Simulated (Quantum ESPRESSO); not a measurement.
# Bands by layer and vacuum level of the (001) face of hcp Y (6-atom slab)

How far below the vacuum do the levels of the (001) face of hcp Y (6-atom slab) lie, and where along the normal do they sit?

Main program and level: Quantum ESPRESSO 7.5; DFT, PBEsol, plane waves, ultrasoft GBRV pseudopotentials, scalar-relativistic.

## Step 1: Set-up

Symmetry: P6_3/mmc, No. 194, hexagonal system. The conventional cell has a = 3.647 Å, b = 3.647 Å, c = 5.731 Å, α = 90.00°, β = 90.00°, γ = 120.00°. Y has 12 Y at 3.56 to 3.65 Å nearest.

## Step 2: The crystal that the slab is cut from

The crystal itself, as given and without relaxation, is the reference for what the surface changes.

scf.in reads:

```
&control
  calculation = 'scf'
  prefix = 'pes'
  outdir = './tmp'
  pseudo_dir = './pp'
  tprnfor = .true.
  tstress = .true.
/
&system
  ibrav = 0
  nat = 2
  ntyp = 1
  ecutwfc = 40.0
  ecutrho = 200.0
  occupations = 'smearing'
  nbnd = 15
  smearing = 'fd'
  degauss = 0.00367
/
&electrons
  conv_thr = 1.2e-08
  mixing_beta = 0.5
  electron_maxstep = 120
/
ATOMIC_SPECIES
Y 88.9058 y_pbesol_v1.4.uspp.F.UPF
CELL_PARAMETERS angstrom
 3.647400000 0.000000000 0.000000000
 -1.823700000 3.158741058 0.000000000
 0.000000000 0.000000000 5.730600000
ATOMIC_POSITIONS crystal
Y 0.666666667 0.333333333 0.750000000
Y 0.333333333 0.666666667 0.250000000
K_POINTS automatic
6 6 4 0 0 0
```

Launch:

```console
OMP_NUM_THREADS=1 mpirun -n 4 pw.x -nk 4 -in scf.in > scf.out
```

The program printed:

```text
Program PWSCF v.7.5 starts

     This program is part of the open-source Quantum ESPRESSO suite
     for quantum simulation of materials; please cite
         "P. Giannozzi et al., J. Phys.:Condens. Matter 21 395502 (2009);
         "P. Giannozzi et al., J. Phys.:Condens. Matter 29 465901 (2017);
         "P. Giannozzi et al., J. Chem. Phys. 152 154105 (2020);
          URL
     in publications or presentations arising from this work. More details at

     Parallel version (MPI & OpenMP), running on       4 processor cores
     Number of MPI processes:                 4
     Threads/MPI process:                     1

     MPI processes distributed on     1 nodes
     14047 MiB available memory on the printing compute node when the environment starts

     Current dimensions of program PWSCF are:
     Max number of different atomic species (ntypx) = 10
     Max number of k-points (npk) =  40000
     Max angular momentum in pseudopotentials (lmaxx) =  4
     Message from routine setup:
     using ibrav=0 with symmetry is DISCOURAGED, use correct ibrav instead

     K-points division:     npool     =       4
     Subspace diagonalization in iterative solution of the eigenvalue problem:
     a serial algorithm will be used

     G-vector sticks info
     --------------------
     sticks:   dense  smooth     PW     G-vecs:    dense   smooth      PW
     Sum         649     517    163                21277    15247    2599

     Using Slab Decomposition

     bravais-lattice index     =            0
     lattice parameter (alat)  =       6.8926  a.u.
     unit-cell volume          =     445.5476 (a.u.)^3
     number of atoms/cell      =            2
     number of atomic types    =            1
     number of electrons       =        22.00
     number of Kohn-Sham states=           15
     kinetic-energy cutoff     =      40.0000  Ry
     charge density cutoff     =     200.0000  Ry
     scf convergence threshold =      1.2E-08
     mixing beta               =       0.5000
     number of iterations used =            8  plain     mixing
     Exchange-correlation= SLA  PW   PSX  PSC
                           (   1   4  10   8   0   0   0)

     celldm(1)=   6.892587  celldm(2)=   0.000000  celldm(3)=   0.000000
     celldm(4)=   0.000000  celldm(5)=   0.000000  celldm(6)=   0.000000

     crystal axes: (cart. coord. in units of alat)
               a(1) = (   1.000000   0.000000   0.000000 )
               a(2) = (  -0.500000   0.866025   0.000000 )
               a(3) = (   0.000000   0.000000   1.571147 )

     reciprocal axes: (cart. coord. in units 2 pi/alat)
               b(1) = (  1.000000  0.577350 -0.000000 )
               b(2) = (  0.000000  1.154701  0.000000 )
               b(3) = (  0.000000 -0.000000  0.636478 )

     PseudoPot. # 1 for Y  read from file:
     ./pp/y_pbesol_v1.4.uspp.F.UPF
     Pseudo is Ultrasoft + core correction, Zval = 11.0
     Generated by new atomic code, or converted to UPF format
     Using radial grid of  885 points,  6 beta functions with:
                l(1) =   0
                l(2) =   0
                l(3) =   1
                l(4) =   1
                l(5) =   2
                l(6) =   2
     Q(r) pseudized with  8 coefficients,  rinner =    1.200   1.200   1.200
                                                       1.200   1.200

     atomic species   valence    mass     pseudopotential
     Y                11.00    88.90580     Y ( 1.00)

     24 Sym. Ops., with inversion, found (12 have fractional translation)

   Cartesian axes

     site n.     atom                  positions (alat units)
         1        Y      tau(   1) = (   0.5000000   0.2886751   1.1783599  )
         2        Y      tau(   2) = (  -0.0000000   0.5773503   0.3927866  )

     number of k points=    21  Fermi-Dirac smearing, width (Ry)=  0.0037
                       cart. coord. in units 2pi/alat
        k(    1) = (   0.0000000   0.0000000   0.0000000), wk =   0.0138889
        k(    2) = (   0.0000000   0.0000000   0.1591195), wk =   0.0277778
        k(    3) = (   0.0000000   0.0000000  -0.3182389), wk =   0.0138889
        k(    4) = (   0.0000000   0.1924501   0.0000000), wk =   0.0833333
        k(    5) = (   0.0000000   0.1924501   0.1591195), wk =   0.1666667
        k(    6) = (   0.0000000   0.1924501  -0.3182389), wk =   0.0833333
        k(    7) = (   0.0000000   0.3849002   0.0000000), wk =   0.0833333
        k(    8) = (   0.0000000   0.3849002   0.1591195), wk =   0.1666667
        k(    9) = (   0.0000000   0.3849002  -0.3182389), wk =   0.0833333
        k(   10) = (   0.0000000  -0.5773503   0.0000000), wk =   0.0416667
        k(   11) = (   0.0000000  -0.5773503   0.1591195), wk =   0.0833333
        k(   12) = (   0.0000000  -0.5773503  -0.3182389), wk =   0.0416667
        k(   13) = (   0.1666667   0.2886751   0.0000000), wk =   0.0833333
        k(   14) = (   0.1666667   0.2886751   0.1591195), wk =   0.1666667
        k(   15) = (   0.1666667   0.2886751  -0.3182389), wk =   0.0833333
        k(   16) = (   0.1666667   0.4811252   0.0000000), wk =   0.1666667
        k(   17) = (   0.1666667   0.4811252   0.1591195), wk =   0.3333333
        k(   18) = (   0.1666667   0.4811252  -0.3182389), wk =   0.1666667
        k(   19) = (   0.3333333   0.5773503   0.0000000), wk =   0.0277778
        k(   20) = (   0.3333333   0.5773503   0.1591195), wk =   0.0555556
        k(   21) = (   0.3333333   0.5773503  -0.3182389), wk =   0.0277778

     Dense  grid:    21277 G-vectors     FFT dimensions: (  32,  32,  50)

     Smooth grid:    15247 G-vectors     FFT dimensions: (  27,  27,  48)

     Estimated max dynamical RAM per process >      33.98 MB

     Estimated total dynamical RAM >     120.34 MB

     Check: negative core charge=   -0.000001

     Initial potential from superposition of free atoms

     starting charge      21.9918, renormalised to      22.0000
     Starting wfcs are   26 randomized atomic wfcs

     total cpu time spent up to now is        0.8 secs

     per-process dynamical memory:    21.2 Mb

     Self-consistent Calculation

     iteration #  1     ecut=    40.00 Ry     beta= 0.50
     Davidson diagonalization with overlap
     ethr =  1.00E-02,  avg # of iterations =  2.0

     Threshold (ethr) on eigenvalues was too large:
     Diagonalizing with lowered threshold

     Davidson diagonalization with overlap
     ethr =  4.56E-05,  avg # of iterations =  4.4

     total cpu time spent up to now is        1.0 secs

     total energy              =    -185.31157592 Ry
     estimated scf accuracy    <       0.01317006 Ry

     iteration #  2     ecut=    40.00 Ry     beta= 0.50
     Davidson diagonalization with overlap
     ethr =  5.99E-05,  avg # of iterations =  1.6

     total cpu time spent up to now is        1.1 secs

     total energy              =    -185.31206465 Ry
     estimated scf accuracy    <       0.00180303 Ry

     iteration #  3     ecut=    40.00 Ry     beta= 0.50
     Davidson diagonalization with overlap
     ethr =  8.20E-06,  avg # of iterations =  3.3

     total cpu time spent up to now is        1.2 secs

     total energy              =    -185.31250738 Ry
     estimated scf accuracy    <       0.00011811 Ry

     iteration #  4     ecut=    40.00 Ry     beta= 0.50
     Davidson diagonalization with overlap
     ethr =  5.37E-07,  avg # of iterations =  3.3

     total cpu time spent up to now is        1.4 secs

     total energy              =    -185.31253929 Ry
     estimated scf accuracy    <       0.00002372 Ry

     iteration #  5     ecut=    40.00 Ry     beta= 0.50
     Davidson diagonalization with overlap
     ethr =  1.08E-07,  avg # of iterations =  3.0

     total cpu time spent up to now is        1.5 secs

     total energy              =    -185.31254441 Ry
     estimated scf accuracy    <       0.00000011 Ry

     iteration #  6     ecut=    40.00 Ry     beta= 0.50
     Davidson diagonalization with overlap
     ethr =  5.21E-10,  avg # of iterations =  8.7

     total cpu time spent up to now is        1.8 secs

     total energy              =    -185.31254528 Ry
     estimated scf accuracy    <       0.00000035 Ry

     iteration #  7     ecut=    40.00 Ry     beta= 0.50
     Davidson diagonalization with overlap
     ethr =  5.21E-10,  avg # of iterations =  3.5

     total cpu time spent up to now is        1.9 secs

     total energy              =    -185.31254532 Ry
     estimated scf accuracy    <       0.00000002 Ry

     iteration #  8     ecut=    40.00 Ry     beta= 0.50
     Davidson diagonalization with overlap
     ethr =  8.06E-11,  avg # of iterations =  2.8

     total cpu time spent up to now is        2.0 secs

     End of self-consistent calculation

          k = 0.0000 0.0000 0.0000 (  1899 PWs)   bands (ev):

   -33.2443 -33.1719 -13.5413 -13.0761 -13.0761 -12.9878 -12.9878 -12.9495
     4.6958   7.4983  10.2239  11.0925  11.0925  11.3834  11.6902

          k = 0.0000 0.0000 0.1591 (  1870 PWs)   bands (ev):

   -33.2338 -33.1826 -13.4588 -13.0632 -13.0632 -13.0407 -13.0008 -13.0008
     5.0923   7.1607  10.0100  10.9506  10.9507  11.0143  11.4002

          k = 0.0000 0.0000-0.3182 (  1882 PWs)   bands (ev):

   -33.2083 -33.2083 -13.2541 -13.2541 -13.0321 -13.0321 -13.0321 -13.0321
     6.1143   6.1143  10.2954  10.2954  11.0148  11.0148  11.0148

          k = 0.0000 0.1925 0.0000 (  1872 PWs)   bands (ev):

   -33.2314 -33.1675 -13.4940 -13.1692 -13.1070 -13.0840 -13.0005 -12.9725
     5.2618   8.0075   9.7069  10.1980  11.1538  11.5719  11.6789

          k = 0.0000 0.1925 0.1591 (  1900 PWs)   bands (ev):

   -33.2221 -33.1769 -13.4341 -13.1520 -13.1322 -13.0916 -13.0163 -13.0068
     5.6267   7.6608   9.5085  10.2885  10.8939  11.1952  11.3065

          k = 0.0000 0.1925-0.3182 (  1910 PWs)   bands (ev):

   -33.1996 -33.1996 -13.2879 -13.2879 -13.0774 -13.0774 -13.0541 -13.0541
     6.5915   6.5915   9.9394   9.9394  10.7611  10.7611  11.3976

          k = 0.0000 0.3849 0.0000 (  1896 PWs)   bands (ev):

   -33.2028 -33.1611 -13.3784 -13.3568 -13.2642 -13.1646 -13.0390 -13.0294
     6.6400   8.5216   8.8901   9.4702  10.9046  10.9557  11.0649

          k = 0.0000 0.3849 0.1591 (  1911 PWs)   bands (ev):

   -33.1967 -33.1673 -13.4377 -13.3313 -13.2266 -13.1451 -13.0495 -13.0418
     6.8527   8.2418   8.9836   9.5977  10.5484  10.9972  11.3162

          k = 0.0000 0.3849-0.3182 (  1906 PWs)   bands (ev):

   -33.1820 -33.1820 -13.4160 -13.4160 -13.1023 -13.1023 -13.0976 -13.0976
     7.4599   7.4599   9.5013   9.5013  10.5360  10.5360  12.0082

          k = 0.0000-0.5774 0.0000 (  1914 PWs)   bands (ev):

   -33.1851 -33.1613 -13.4505 -13.3492 -13.2920 -13.1921 -13.1007 -13.0448
     7.6854   8.1760   8.5479   9.2502  10.7315  10.8225  11.3905

          k = 0.0000-0.5774 0.1591 (  1902 PWs)   bands (ev):

   -33.1816 -33.1648 -13.4950 -13.4140 -13.2028 -13.1709 -13.0768 -13.0667
     7.5501   8.1075   9.0754   9.1253  10.8624  11.0182  11.1555

          k = 0.0000-0.5774-0.3182 (  1908 PWs)   bands (ev):

   -33.1732 -33.1732 -13.4934 -13.4934 -13.1192 -13.1192 -13.0990 -13.0990
     7.7125   7.7125   9.4191   9.4191  10.7210  10.7210  12.1153

          k = 0.1667 0.2887 0.0000 (  1903 PWs)   bands (ev):

   -33.2105 -33.1622 -13.4115 -13.2670 -13.2568 -13.1308 -13.0495 -13.0182
     6.2628   8.7145   9.1310   9.4346  10.7601  10.8162  11.3994

          k = 0.1667 0.2887 0.1591 (  1906 PWs)   bands (ev):

   -33.2034 -33.1693 -13.4135 -13.2849 -13.2012 -13.1483 -13.0668 -13.0203
     6.5489   8.3425   9.1037   9.5785  10.5924  10.9272  11.2453

          k = 0.1667 0.2887-0.3182 (  1908 PWs)   bands (ev):

   -33.1864 -33.1864 -13.3661 -13.3661 -13.1312 -13.1312 -13.0708 -13.0708
     7.3330   7.3330   9.6005   9.6005  10.4042  10.4042  11.8115

          k = 0.1667 0.4811 0.0000 (  1909 PWs)   bands (ev):

   -33.1852 -33.1612 -13.4019 -13.3197 -13.2936 -13.2207 -13.0993 -13.0991
     7.6909   8.6613   8.6785   9.1356  10.5011  10.8131  11.2652

          k = 0.1667 0.4811 0.1591 (  1910 PWs)   bands (ev):

   -33.1817 -33.1647 -13.4460 -13.3843 -13.2469 -13.1722 -13.1256 -13.0563
     7.7397   8.4656   8.9516   9.3640  10.3799  10.4850  11.3754

          k = 0.1667 0.4811-0.3182 (  1910 PWs)   bands (ev):

   -33.1732 -33.1732 -13.4514 -13.4514 -13.1972 -13.1972 -13.0655 -13.0655
     8.0246   8.0246   9.5287   9.5287  10.0959  10.0959  11.9882

          k = 0.3333 0.5774 0.0000 (  1905 PWs)   bands (ev):

   -33.1688 -33.1688 -13.3826 -13.2920 -13.2920 -13.1907 -13.1901 -13.1901
     8.6667   8.6963   8.6963   8.9112  10.4146  10.4146  11.6492

          k = 0.3333 0.5774 0.1591 (  1896 PWs)   bands (ev):

   -33.1688 -33.1688 -13.3755 -13.3755 -13.3550 -13.2194 -13.1038 -13.1038
     8.8025   8.8099   8.8099   8.9585  10.0931  10.0931  11.6683

          k = 0.3333 0.5774-0.3182 (  1896 PWs)   bands (ev):

   -33.1688 -33.1688 -13.4235 -13.4235 -13.2878 -13.2878 -13.0530 -13.0530
     8.9769   8.9769   8.9803   8.9803   9.7586   9.7586  12.0776

     the Fermi energy is     9.3980 ev

!    total energy              =    -185.31254532 Ry
     estimated scf accuracy    <          4.2E-09 Ry
     smearing contrib. (-TS)   =      -0.00231860 Ry
     internal energy E=F+TS    =    -185.31022672 Ry

     The total energy is F=E-TS. E is the sum of the following terms:
     one-electron contribution =     -42.10641366 Ry
     hartree contribution      =      26.36009146 Ry
     xc contribution           =     -54.29237062 Ry
     ewald contribution        =    -115.27153389 Ry

     convergence has been achieved in   8 iterations

     Forces acting on atoms (cartesian axes, Ry/au):

     atom    1 type  1   force =     0.00000000    0.00000000    0.00000000
     atom    2 type  1   force =    -0.00000000   -0.00000000    0.00000000

     Total force =     0.000000     Total SCF correction =     0.000000

     Computing stress (Cartesian axis) and pressure

          total   stress  (Ry/bohr**3)                   (kbar)     P=      -20.64
  -0.00011770  -0.00000000   0.00000000          -17.31       -0.00        0.00
  -0.00000000  -0.00011770   0.00000000           -0.00      -17.31        0.00
   0.00000000   0.00000000  -0.00018552            0.00        0.00      -27.29

     XML data file, charge density, pseudopotentials, collected wavefunctions

     Called by init_run:

     Called by electrons:

     Called by c_bands:

     Called by *egterg:

     Called by h_psi:
                                        0.00s GPU  (     224 calls)

     General routines

     Parallel routines

=------------------------------------------------------------------------------=
   JOB DONE.
=------------------------------------------------------------------------------=
```

Elapsed: 2.8 s, on 4 MPI ranks of AMD EPYC 9R45, shared host; 10 s of CPU time.

This step gave:

```yaml
free_energy: -2521.3056 eV
fermi_energy: 9.398 eV
pressure: -2.064 GPa
```

The run ends at a pressure of -2.06 GPa.

[end of part 1 of 5]

[Logs are printed without paths, hosts, clocks, repeated set-up lines and the standing remarks that a program may print on its own settings, such as how far it seeks lower states.]

[Hosts, paths, dates, database ids (printed as entryN), source tags and the programs' standing remarks are cut or masked in the printed files.]

[Maps of the electrostatic potential energy from the unnamed code leave out the sawtooth potential of an applied field or a dipole correction, so their vacuum need not be flat; work functions include it.]
